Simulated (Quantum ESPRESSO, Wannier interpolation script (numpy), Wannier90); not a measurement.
# VN: intrinsic spin Hall effect, part 3 of 3

Aim: the intrinsic spin Hall conductivity of VN and its change with filling.

Quantum ESPRESSO and Wannier90; PBE, plane waves, spinors with spin–orbit coupling; Wannier interpolation.

So far. Step 8 (Sums over the zone): The model follows the run's bands within 1.5 eV of the Fermi energy to 5.2 meV r.m.s. and 34 meV at worst, inside the 50 and 400 meV that were set as limits. Step 8 (Sums over the zone): On the meshes from coarse to fine the spin Hall component z:xy at 300 K reads -53, -44 and -48 (hbar/e) S/cm. The last step changes it by about 7 %.

### Step 9. Spin Hall conductivity by postw90

Level of this step: PBE plane-wave DFT on spinors with spin-orbit coupling, PseudoDojo norm-conserving fully relativistic potentials; Wannier interpolation, rigid bands, intrinsic parts (Wannier90).

postw90 gives one component by its own formula, as a check of size and sign.

w.win

```
(the same file with)
berry = true
berry_task = shc
shc_method = qiao
berry_kmesh = 24 24 24
shc_alpha = 1
shc_beta = 2
shc_gamma = 3
kubo_adpt_smr = false
kubo_smr_fixed_en_width = 0.05
fermi_energy_min = 17.4170
fermi_energy_max = 19.4170
fermi_energy_step = 0.1
```

On the command line:

```bash
$ OMP_NUM_THREADS=1 mpirun -n 4 postw90.x w > shc.out
```

Log:

```text
[excerpt: banners, tables of k-points and intermediate centres left out]
                                    SYSTEM
                                    ------
                              Lattice Vectors (Ang)
                    a_1     0.000000   2.064000   2.064000
                    a_2     2.064000   0.000000   2.064000
                    a_3     2.064000   2.064000   0.000000
                   Unit Cell Volume:      17.58568  (Ang^3)
                        Reciprocal-Space Vectors (Ang^-1)
                    b_1    -1.522089   1.522089   1.522089
                    b_2     1.522089  -1.522089   1.522089
                    b_3     1.522089   1.522089  -1.522089
 *----------------------------------------------------------------------------*
 |   Site       Fractional Coordinate          Cartesian Coordinate (Ang)     |
 +----------------------------------------------------------------------------+
 | v    1   0.00000   0.00000   0.00000   |    0.00000   0.00000   0.00000    |
 | n    1   0.50000   0.50000   0.50000   |    2.06400   2.06400   2.06400    |
 *----------------------------------------------------------------------------*
 *-------------------------------- POSTW90 -----------------------------------*
 |  Number of Wannier Functions               :                20             |
 |  Number of electrons per state             :                 1             |
 |  Scissor shift applied to conduction bands :             0.000             |
 |  Number of valence bands                   :       not defined             |
 |  Fermi energy     :      21 steps from   17.417 to   19.417 eV             |
 |  Output verbosity (1=low, 5=high)          :                 1             |
 |  Timing Level (1=low, 5=high)              :                 1             |
[... cut ...]
 +----------------------------------------------------------------------------+
 | Completeness relation is fully satisfied [Eq. (B1), PRB 56, 12847 (1997)]  |
 +----------------------------------------------------------------------------+
 |                  b_k Vectors (Ang^-1) and Weights (Ang^2)                  |
 |                  ----------------------------------------                  |
 |            No.         b_k(x)      b_k(y)      b_k(z)        w_b           |
 |            ---        --------------------------------     --------        |
 +----------------------------------------------------------------------------+
 |                           b_k Directions (Ang^-1)                          |
 |                           -----------------------                          |
 |            No.           x           y           z                         |
 |            ---        --------------------------------                     |
 +----------------------------------------------------------------------------+
 Reading restart information from file w.chk :
 written on   at 23:59:34 ... done
 Reading overlaps from w.mmn in get_AA_R
 Reading spin matrices from w.spn in get_SS_R : Created
 Reading spin matrices from w.spn in get_SHC_R : Created
 Reading overlaps from w.mmn in get_SHC_R
 Properties calculated in module  b e r r y
   * Spin Hall Conductivity
     Qiao's SHC (Phys.Rev.B 98.214402)
     Fermi energy scan
 Calculation started
   k-points       wall      diff
 Interpolation grid: 24 24 24
 Using fixed smearing
       fixed smearing width    0.050 eV
 Output data files related to Spin Hall conductivity:
   * w-shc-fermiscan.dat
 All done: postw90 exiting
```

T = 0 K, mesh [24, 24, 24]. Table of spin Hall conductivity, z:xy by shift of the Fermi energy, zero at the Fermi energy typed for the model:

```
shift of the Fermi energy (eV)  spin Hall conductivity, z:xy ((hbar/e) S/cm)
                        -1.000                                         -23.1
                        -0.900                                         -20.6
                        -0.800                                         -35.4
                        -0.700                                         -30.8
                        -0.600                                           -41
                        -0.500                                         -37.2
                        -0.400                                           -34
                        -0.300                                         -35.5
                        -0.200                                          -581
                        -0.100                                         -31.8
                         0.000                                         -33.4
                         0.100                                         -41.1
                         0.200                                         -27.2
                         0.300                                         -44.1
                         0.400                                         -72.3
                         0.500                                         -83.5
                         0.600                                         -80.6
                         0.700                                         -98.9
                         0.800                                         -90.9
                         0.900                                          -121
                         1.000                                         -61.8
```

The scan is centred on the Fermi energy typed for the model. At zero temperature and on this coarse mesh it is a rough check: at zero shift it gives -33.4, and the dense sum at 300 K gave -47.7 for this component, at a Fermi energy moved by +59 meV. The two also damp close pairs of states differently (0.05 and 0.02 eV), which matters where spin–orbit splittings are that small.

### Step 10. Size in conductance quanta

The volume an atom is 8.79 Å³, and its cube root, d = 2.06 Å, serves as a length scale. One conductance quantum over that length gives (e²/h)/d = 3.874×10⁻⁵ S / 2.06×10⁻⁸ cm = 1881 S/cm. The computed -48 (ħ/e) × S/cm is -0.03 of that. For a sample with a resistivity of 50 μΩ cm (σ = 2×10⁴ S/cm, a value assumed for the example) the spin Hall angle, θ = (2e/ħ) σ_s/σ, would be 2 × -48/20000 = -0.48 %; authors who leave out the factor 2 quote half of that.

### Step 11. Summary of results

```yaml
spin_hall_conductivity_z_xy_spin_current_field_at_300_k: -48 (hbar/e) S/cm
wannier_functions: 20, miss along the path 5.2 meV r.m.s. near the Fermi energy
```

In words: The spin Hall conductivity z:xy is -48 (hbar/e) S/cm, a small value. Within ±1.0 eV this spin Hall component is largest in size, about -112, with the Fermi energy shifted by 0.80 eV; away from zero shift the mesh wasn't checked. Only the intrinsic part is computed; wherever there are carriers, scattering adds side-jump and skew parts of either sign.

[Logs and program files are shortened in this print: banners, set-up blocks, solver, clock and traceback lines can be left out without a mark of their own.]

[Logs are printed without paths, hosts, clocks, repeated set-up lines and the standing remarks that a program may print on its own settings, such as how far it seeks lower states.]

[Hosts, paths, dates, database ids (printed as entryN), source tags and the programs' standing remarks are cut or masked in the printed files.]

[Where a cell is said to come from a database of computed structures, the database is the Materials Project.]

[Lattice constants of own cells that a recipe calls measured were typed without a cited source.]

[This study's Quantum ESPRESSO runs used version 7.5.]
